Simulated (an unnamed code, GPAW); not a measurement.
## Accuracy in the optics of KSrCl3 (model structure)

How far do the settings move the optical read-outs of KSrCl3 (model structure)? The cell was made here by substitution or stacking, whether or not such a phase is known. It was built so: All Ca replaced by Sr and F replaced by Cl in the Pm-3m structure of KCaF3. The cell is first relaxed with the unnamed code.

Main program and level: GPAW 26.7.0; DFT, RPBE, plane-wave PAW (GPAW data sets), scalar-relativistic, RPA, optical limit.

**1. Starting point**

It takes space group Pm-3m (No. 221, cubic). The conventional cell has a = 5.611 Å, b = 5.611 Å, c = 5.611 Å, α = 90.00°, β = 90.00°, γ = 90.00°. Nearest to Sr lie 6 Cl at 2.81 Å. Nearest to K lie 12 Cl at 3.97 Å. Nearest to Cl lie 2 Sr at 2.81 Å and 4 K at 3.97 Å. All Ca replaced by Sr and F replaced by Cl in the Pm-3m structure of KCaF3. Farther neighbours and most contacts between anions are not listed.

**2. Relaxation**

The structure was built or cut out here, so it is relaxed before any spectrum is computed.

This step: DFT, RPBE, plane-wave PAW, default files, scalar-relativistic, relaxation (unnamed code).

input.yaml reads:

```yaml
crystal:
  lattice:
    - [5.61112095, 0.0, 0.0]
    - [0.0, 5.61112095, 0.0]
    - [0.0, 0.0, 5.61112095]
  atoms:
    - { symbol: Sr, position: [0.0, 0.0, 0.0] }
    - { symbol: K, position: [0.5, 0.5, 0.5] }
    - { symbol: Cl, position: [0.5, 0.0, 0.0] }
    - { symbol: Cl, position: [0.0, 0.0, 0.5] }
    - { symbol: Cl, position: [0.0, 0.5, 0.0] }
kpoints:
  mp_grid: { grid: [4, 4, 4] }
scf:
  occupations: { method: fermi_dirac, width: 0.05 }
hamiltonian:
  xc: rpbe
output:
  forces: true
  stress: true
relax:
  f_tol: 0.02
  max_steps: 50
  cell: {}
```

On the command line:

```
$ dft run input.yaml --threads 1 --pin off --max-ram 4096MiB --backend cpu --events-out ev --progress --plain --runs-dir out
```

Numbers of over 12 decimals in the logs are rounded to 6 here.

The program printed:

```text
Engine: dft, aarch64-unknown-linux-gnu
Pseudopotentials: kind: paw
Pseudopotential: Sr, paw, valence charge 10, recommended cutoff 420 eV (normal), Sr.paw
Pseudopotential: K, paw, valence charge 9, recommended cutoff 420 eV (normal), K.paw
Pseudopotential: Cl, paw, valence charge 7, recommended cutoff 420 eV (normal), Cl.paw
Functional definition: RPBE
  parameter kappa = 0.804
[...]
cell:  # Å, volume = 193.7744 Å³
    - [5.786716, 0, 0]
    - [0, 5.786716, 0.0]
    - [0, 0.0, 5.786716]
  atoms:
    - { symbol: Sr, position: [0, 0, 0] }
    - { symbol: K, position: [0.500000, 0.500000, 0.500000] }
    - { symbol: Cl, position: [0.500000, 0, 0] }
    - { symbol: Cl, position: [0, 0, 0.500000] }
    - { symbol: Cl, position: [0, 0.500000, 0] }
[key lines of the parts left out:]
SCF converged after 5 iterations
Free energy (F): -8354.067827 eV
Fermi energy:    2.647968 eV
P = ⅓ Tr σ = 0.0008 GPa (0.008 kbar)
```

Wall time 12 s (1 thread of Arm Neoverse V1, shared host); peak memory 0.39 GiB.

Step by step:

```
step  energy less that of the first step (eV)  largest force component (eV/Å)  pressure (GPa)  volume (Å³)
   1                                   0.0000                          0.0000            2.02       176.66
   2                                  -0.0799                          0.0000            0.80       185.92
   3                                  -0.0984                          0.0000            0.11       192.61
   4                                  -0.0987                          0.0000            0.00       193.77
  5*                                  -0.0990                          0.0000            0.00       193.77
```

Relaxation steps marked * repeat the geometry before them on a plane-wave basis chosen anew for their cell, so energy and pressure can jump there.

Forces are held to the 48 operations that the run works with; a distortion that breaks them can't arise in this run.

```
conventional cell, symmetrised  before  after  change
                         a (Å)   5.611  5.787  +3.1 %
                         b (Å)   5.611  5.787  +3.1 %
                         c (Å)   5.611  5.787  +3.1 %
              volume (Å³/atom)   35.33  38.75  +9.7 %
```

The relaxed structure:

```cif
data_structure
_symmetry_space_group_name_H-M 'P 1'
_symmetry_Int_Tables_number 1
_cell_length_a 5.7867
_cell_length_b 5.7867
_cell_length_c 5.7867
_cell_angle_alpha 90.000
_cell_angle_beta 90.000
_cell_angle_gamma 90.000
_cell_volume 193.77
loop_
_atom_site_label
_atom_site_type_symbol
_atom_site_fract_x
_atom_site_fract_y
_atom_site_fract_z
_atom_site_occupancy
Sr1 Sr 0.00000 0.00000 0.00000 1
K2 K 0.50000 0.50000 0.50000 1
Cl3 Cl 0.50000 0.00000 0.00000 1
Cl4 Cl 0.00000 0.00000 0.50000 1
Cl5 Cl 0.00000 0.50000 0.00000 1
```

The relaxation ends with a pressure of 0.00 GPa.

**3. Ground state**

The self-consistent density comes first; it also tells whether there is a gap, which decides the occupations and the need for a Drude term.

This step: DFT, RPBE, plane-wave PAW (GPAW data sets), scalar-relativistic, ground state (GPAW 26.7.0).

gs.py reads:

```python
from ase import Atoms
from ase.dft.bandgap import bandgap
from gpaw import GPAW, PW, FermiDirac

atoms = Atoms(['Sr', 'K', 'Cl', 'Cl', 'Cl'],
              cell=[[5.786715914800, 0.000000000000, 0.000000000000],
                    [0.000000000000, 5.786715914800, 0.000000000000],
                    [0.000000000000, 0.000000000000, 5.786715914800]],
              scaled_positions=[[1.000000000000, 0.000000000000, 0.000000000000],
                                [0.500000000000, 0.500000000000, 0.500000000000],
                                [0.500000000000, 1.000000000000, 0.000000000000],
                                [1.000000000000, 1.000000000000, 0.500000000000],
                                [1.000000000000, 0.500000000000, 0.000000000000]],
              pbc=[True, True, True])
atoms.calc = GPAW(mode=PW(500), xc='RPBE', kpts={'size': (4, 4, 4), 'gamma': True},
                  occupations=FermiDirac(0.05), maxiter=150, txt='gs.txt')
print('energy (eV)', atoms.get_potential_energy())
print('Fermi level (eV)', atoms.calc.get_fermi_level())
print('valence electrons', atoms.calc.get_number_of_electrons())
print('gap (eV)', bandgap(atoms.calc, output=None)[0])
print('direct gap (eV)', bandgap(atoms.calc, direct=True, output=None)[0])
atoms.calc.write('gs.gpw')
```

On the command line:

```
$ OMP_NUM_THREADS=1 python gs.py
```

The program printed:

```text
__  _  _
 | _ |_)|_||  |
 |__||  | ||/\| - 26.7.0

Versions:
  Python: 3.12.14
  ASE:    3.29.0
  Numpy:  2.5.5
  Scipy:  1.18.1
  Libxc:  7.0.0

Input parameters:
  mode=PW(ecut=500.0),
  kpts=MonkhorstPack(size=(4, 4, 4), gamma=True),
  maxiter=150,
  occupations=Occupations(name='fermi-dirac', width=0.05, fixmagmom=False),
  xc=XC(name='RPBE')

Diagonalizing LCAO Hamiltonian
Converting LCAO to pw mode
[...]
|         20 |         3.863 |     0.000 |
|         21 |         7.420 |     0.000 |

Gap: 4.564 eV
Transition (v -> c):
  (s=0, k=9, n=19, [0.50, 0.50, 0.50]) -> (s=0, k=0, n=20, [0.00, 0.00, 0.00])
Direct/indirect transitions are different
Direct gap: 4.794 eV
Transition at: (s=0, k=0, n=19, [0.00, 0.00, 0.00])

--- standard output ---
energy (eV) -18.553671
Fermi level (eV) 0.906183
valence electrons 40.0
gap (eV) 4.564279
direct gap (eV) 4.794487
[key lines of the parts left out:]
Converged in 9 steps
Free energy:     -18.553671
dipole moment: (-66.106286, -66.106286, -66.106286)  # |e|*Ang
```

This step gave:

* energy: -18.55 eV
* Fermi energy: 0.9062 eV
* gap on the k-mesh: 4.564 eV
* direct gap on the mesh: 4.794 eV
* electrons: 40

There is a gap, 4.56 eV on this mesh (points off the mesh can give less), so no carriers' term is needed.

**4. Bands for the response**

At the fixed density, many empty bands are solved on the mesh of the response, since the spectrum sums over them.

This step: DFT, RPBE, plane-wave PAW (GPAW data sets), scalar-relativistic, bands at fixed density (GPAW 26.7.0).

nscf.py reads:

```python
from ase.dft.bandgap import bandgap
from gpaw import GPAW, FermiDirac

calc = GPAW('gs.gpw').fixed_density(kpts={'size': (6, 6, 6), 'gamma': True}, nbands=87, convergence={'bands': 81},
                                    occupations=FermiDirac(0.001), txt='nscf.txt')
print('gap (eV)', bandgap(calc, output=None)[0])
print('direct gap (eV)', bandgap(calc, direct=True, output=None)[0])
print('top band over the Fermi level (eV)', min(calc.get_eigenvalues(kpt=k)[80] for k in range(len(calc.get_ibz_k_points()))) - calc.get_fermi_level())
calc.write('full.gpw', mode='all')
```

On the command line:

```
$ OMP_NUM_THREADS=1 python nscf.py
```

The program printed:

```text
Diagonalizing LCAO Hamiltonian
Converting LCAO to pw mode
convergence criteria:
- Maximum integral of absolute [eigenst]ate change: 4e-08 eV^2 / valence electron
maximum number of iterations: 150

SCF iterations
|iter     |      energy | eigst |  dens |
|iter:   1||             | +3.68 |       |
|iter:   2||             | +2.43 |       |
|iter:   3||             | +1.49 |       |
[...]
|iter:  17||             | -6.85 |       |
|iter:  18||             | -7.05 |       |
|iter:  19||             | -7.49c|       |
SCF steps: 19
  __  _  _
 | _ |_)|_||  |
 |__||  | ||/\| - 26.7.0

Versions:
  Python: 3.12.14
  ASE:    3.29.0
  Numpy:  2.5.5
  Scipy:  1.18.1
  Libxc:  7.0.0

Input parameters:
  mode=PW(ecut=500.0),
  convergence={'bands': 81},
  gpts=array([30, 30, 30]),
  kpts=MonkhorstPack(size=(6, 6, 6), gamma=True),
  maxiter=150,
  nbands=87,
  occupations=Occupations(name='fermi-dirac', width=0.001, fixmagmom=False),
  parallel={},
  xc=XC(name='RPBE')

--- standard output ---
gap (eV) 4.564279
direct gap (eV) 4.794487
top band over the Fermi level (eV) 23.384536
```

**5. Dielectric function, RPA**

Local fields let the induced charge screen the field inside the cell, which as a rule lowers ε, most along directions where the density is uneven.

This step: DFT, RPBE, plane-wave PAW (GPAW data sets), scalar-relativistic, RPA, optical limit (GPAW 26.7.0).

df.py reads:

```python
from gpaw.response.df import DielectricFunction

df = DielectricFunction('full.gpw', frequencies={'type': 'nonlinear', 'domega0': 0.03, 'omega2': 8},
                        ecut=30,
                        eta=0.05,
                        nbands=81,
                        txt='df.txt')
for direction in ['x']:
    df.get_dielectric_function(xc='RPA', direction=direction, filename=f'df_{direction}.csv')
```

On the command line:

```
$ OMP_NUM_THREADS=1 python df.py
```

The program printed:

```text
Using integrator: PointIntegrator
NonLinearFrequencyDescriptor(from 0.000 to 59.487 eV, 487 points)
Nonperiodic BCs:  [False False False]
Using integrator: PointIntegrator
NonLinearFrequencyDescriptor(from 0.000 to 59.487 eV, 487 points)
Nonperiodic BCs:  [False False False]

Calculating chi0 body with:
    Ground state adapter containing:
    Number of spins: 1
    Number of kpoints: 216
    Number of irreducible kpoints: 20
    Number of completely occupied states: 20
    Number of partially occupied states: 20

    Linear response parametrization:
    q_c: [0.0, 0.0, 0.0]
[...]
Calculating chi0 optical extensions with:
    Ground state adapter containing:
    Number of spins: 1
    Number of kpoints: 216
    Number of irreducible kpoints: 20
    Number of completely occupied states: 20
    Number of partially occupied states: 20

    Linear response parametrization:
    Number of frequency points: 487
    Planewave cutoff: 30.0
    Number of bands: 81
    Number of planewaves: 81
    Broadening (eta): 0.05
Integrating chi0 head and wings.

Symmetries of q_c:
    Direct symmetries (Uq -> q): 48
    Indirect symmetries (TUq -> q): 0
In total 48 allowed symmetries.

20 groups of equivalent kpoints. 90.740741% reduction.

Integral kind: spectral function wings
```

Read-outs, printed or worked out from the files:

* electronic dielectric constant ε∞, mean over x, y and z (by symmetry where fewer were run): 2.113

The Im ε, E ∥ x has structure finer than the step of the table below, so its rows give means over 0.5 eV, whole bins alone (the curve runs from 0 to 19.9 eV). Peaks (eV: height): 5.97: 0.935, 6.99: 2.24, 7.55: 3.49, 8.96: 2.46, 9.62: 2.58, 11.33: 1.25, 15.05: 1.14.

Sum at mesh points, not converged in k; values under the direct gap are tails of Lorentzian lines. Im ε, E ∥ x against photon energy; means over each step:

```
photon energy (eV)  Im ε, E ∥ x
               0.5       6.6e-4
               1.0      0.00136
               1.5      0.00213
               2.0      0.00305
               2.5      0.00420
               3.0      0.00577
               3.5      0.00812
               4.0       0.0124
               4.5       0.0319
               5.0        0.243
               5.5        0.439
               6.0        0.644
               6.5        0.723
               7.0         1.77
               7.5         2.90
               8.0         1.74
               8.5         1.37
               9.0         1.95
               9.5         2.25
              10.0         1.21
              10.5        0.912
              11.0         1.07
              11.5         1.01
              12.0        0.904
              12.5        0.673
              13.0        0.496
              13.5        0.451
              14.0        0.483
              14.5        0.577
              15.0        0.966
              15.5        0.889
              16.0        0.464
              16.5        0.452
              17.0        0.599
              17.5        0.475
              18.0        0.557
              18.5        0.715
              19.0        0.773
              19.5        0.738
```

**6. Bootstrap kernel with scissors of 0.5 eV**

The bootstrap kernel takes its long-range strength from the dielectric function itself, with no typed parameter.

This step: DFT, RPBE, plane-wave PAW (GPAW data sets), scalar-relativistic, linear-response TDDFT with the bootstrap kernel, optical limit (GPAW 26.7.0).

Changes to df.py since step 5:

```diff
@@ -6,4 +6,5 @@
                         nbands=81,
+                        eshift=0.5,
                         txt='df.txt')
 for direction in ['x']:
-    df.get_dielectric_function(xc='RPA', direction=direction, filename=f'df_{direction}.csv')
+    df.get_dielectric_function(xc='Bootstrap', direction=direction, filename=f'df_{direction}.csv')
```

On the command line:

```
$ OMP_NUM_THREADS=1 python df.py
```

The program printed:

```text
Using integrator: PointIntegrator
NonLinearFrequencyDescriptor(from 0.000 to 59.487 eV, 487 points)
Nonperiodic BCs:  [False False False]
Using integrator: PointIntegrator
NonLinearFrequencyDescriptor(from 0.000 to 59.487 eV, 487 points)
Nonperiodic BCs:  [False False False]

Calculating chi0 body with:
    Ground state adapter containing:
    Number of spins: 1
    Number of kpoints: 216
    Number of irreducible kpoints: 20
    Number of completely occupied states: 20
    Number of partially occupied states: 20

    Linear response parametrization:
    q_c: [0.0, 0.0, 0.0]
[...]
Calculating chi0 optical extensions with:
    Ground state adapter containing:
    Number of spins: 1
    Number of kpoints: 216
    Number of irreducible kpoints: 20
    Number of completely occupied states: 20
    Number of partially occupied states: 20

    Linear response parametrization:
    Number of frequency points: 487
    Planewave cutoff: 30.0
    Number of bands: 81
    Number of planewaves: 81
    Broadening (eta): 0.05
Integrating chi0 head and wings.

Symmetries of q_c:
    Direct symmetries (Uq -> q): 48
    Indirect symmetries (TUq -> q): 0
In total 48 allowed symmetries.

20 groups of equivalent kpoints. 90.740741% reduction.

Integral kind: spectral function wings
```

This step gave:

- electronic dielectric constant ε∞, mean over x, y and z (by symmetry where fewer were run): 2.621

The Im ε has structure finer than the step of the table below, so its rows give means over 1 eV, whole bins alone (the curve runs from 0 to 19.9 eV). Peaks (eV: height): base run 6.0: 0.935, 7.0: 2.24, 7.6: 3.49, 9.0: 2.46, 9.6: 2.58, 11.3: 1.25, 15.1: 1.14; bootstrap kernel with scissors of 0.5 eV 6.4: 3.87, 7.3: 9.11, 7.7: 5.64, 9.3: 3.01, 15.4: 1.49.

The runs together. Table of Im ε by photon energy; means over each step:

```
photon energy (eV)  base run  bootstrap kernel with scissors of 0.5 eV
                 1   0.00137                                   0.00251
                 2   0.00308                                   0.00573
                 3   0.00586                                    0.0110
                 4    0.0133                                    0.0234
                 5     0.256                                     0.226
                 6     0.590                                      2.16
                 7      1.82                                      4.60
                 8      1.95                                      2.92
                 9      1.82                                      1.99
                10      1.40                                      1.53
                11      1.06                                     0.904
                12     0.860                                     0.908
                13     0.541                                     0.630
                14     0.484                                     0.539
                15     0.871                                     0.933
                16     0.538                                     0.773
                17     0.538                                     0.584
                18     0.559                                     0.637
                19     0.769                                     0.883
```

ε∞ goes from 2.11 to 2.62. Kernel and scissors change together here, so their effects are mixed.

(Part 1 of 2 ends here.)

[Machine, clock and banner lines and Python warnings are left out of the logs.]

[Logs are printed without paths, hosts, clocks, repeated set-up lines and the standing remarks that a program may print on its own settings, such as how far it seeks lower states.]

[Hosts, paths, dates, database ids (printed as entryN), source tags and the programs' standing remarks are cut or masked in the printed files.]
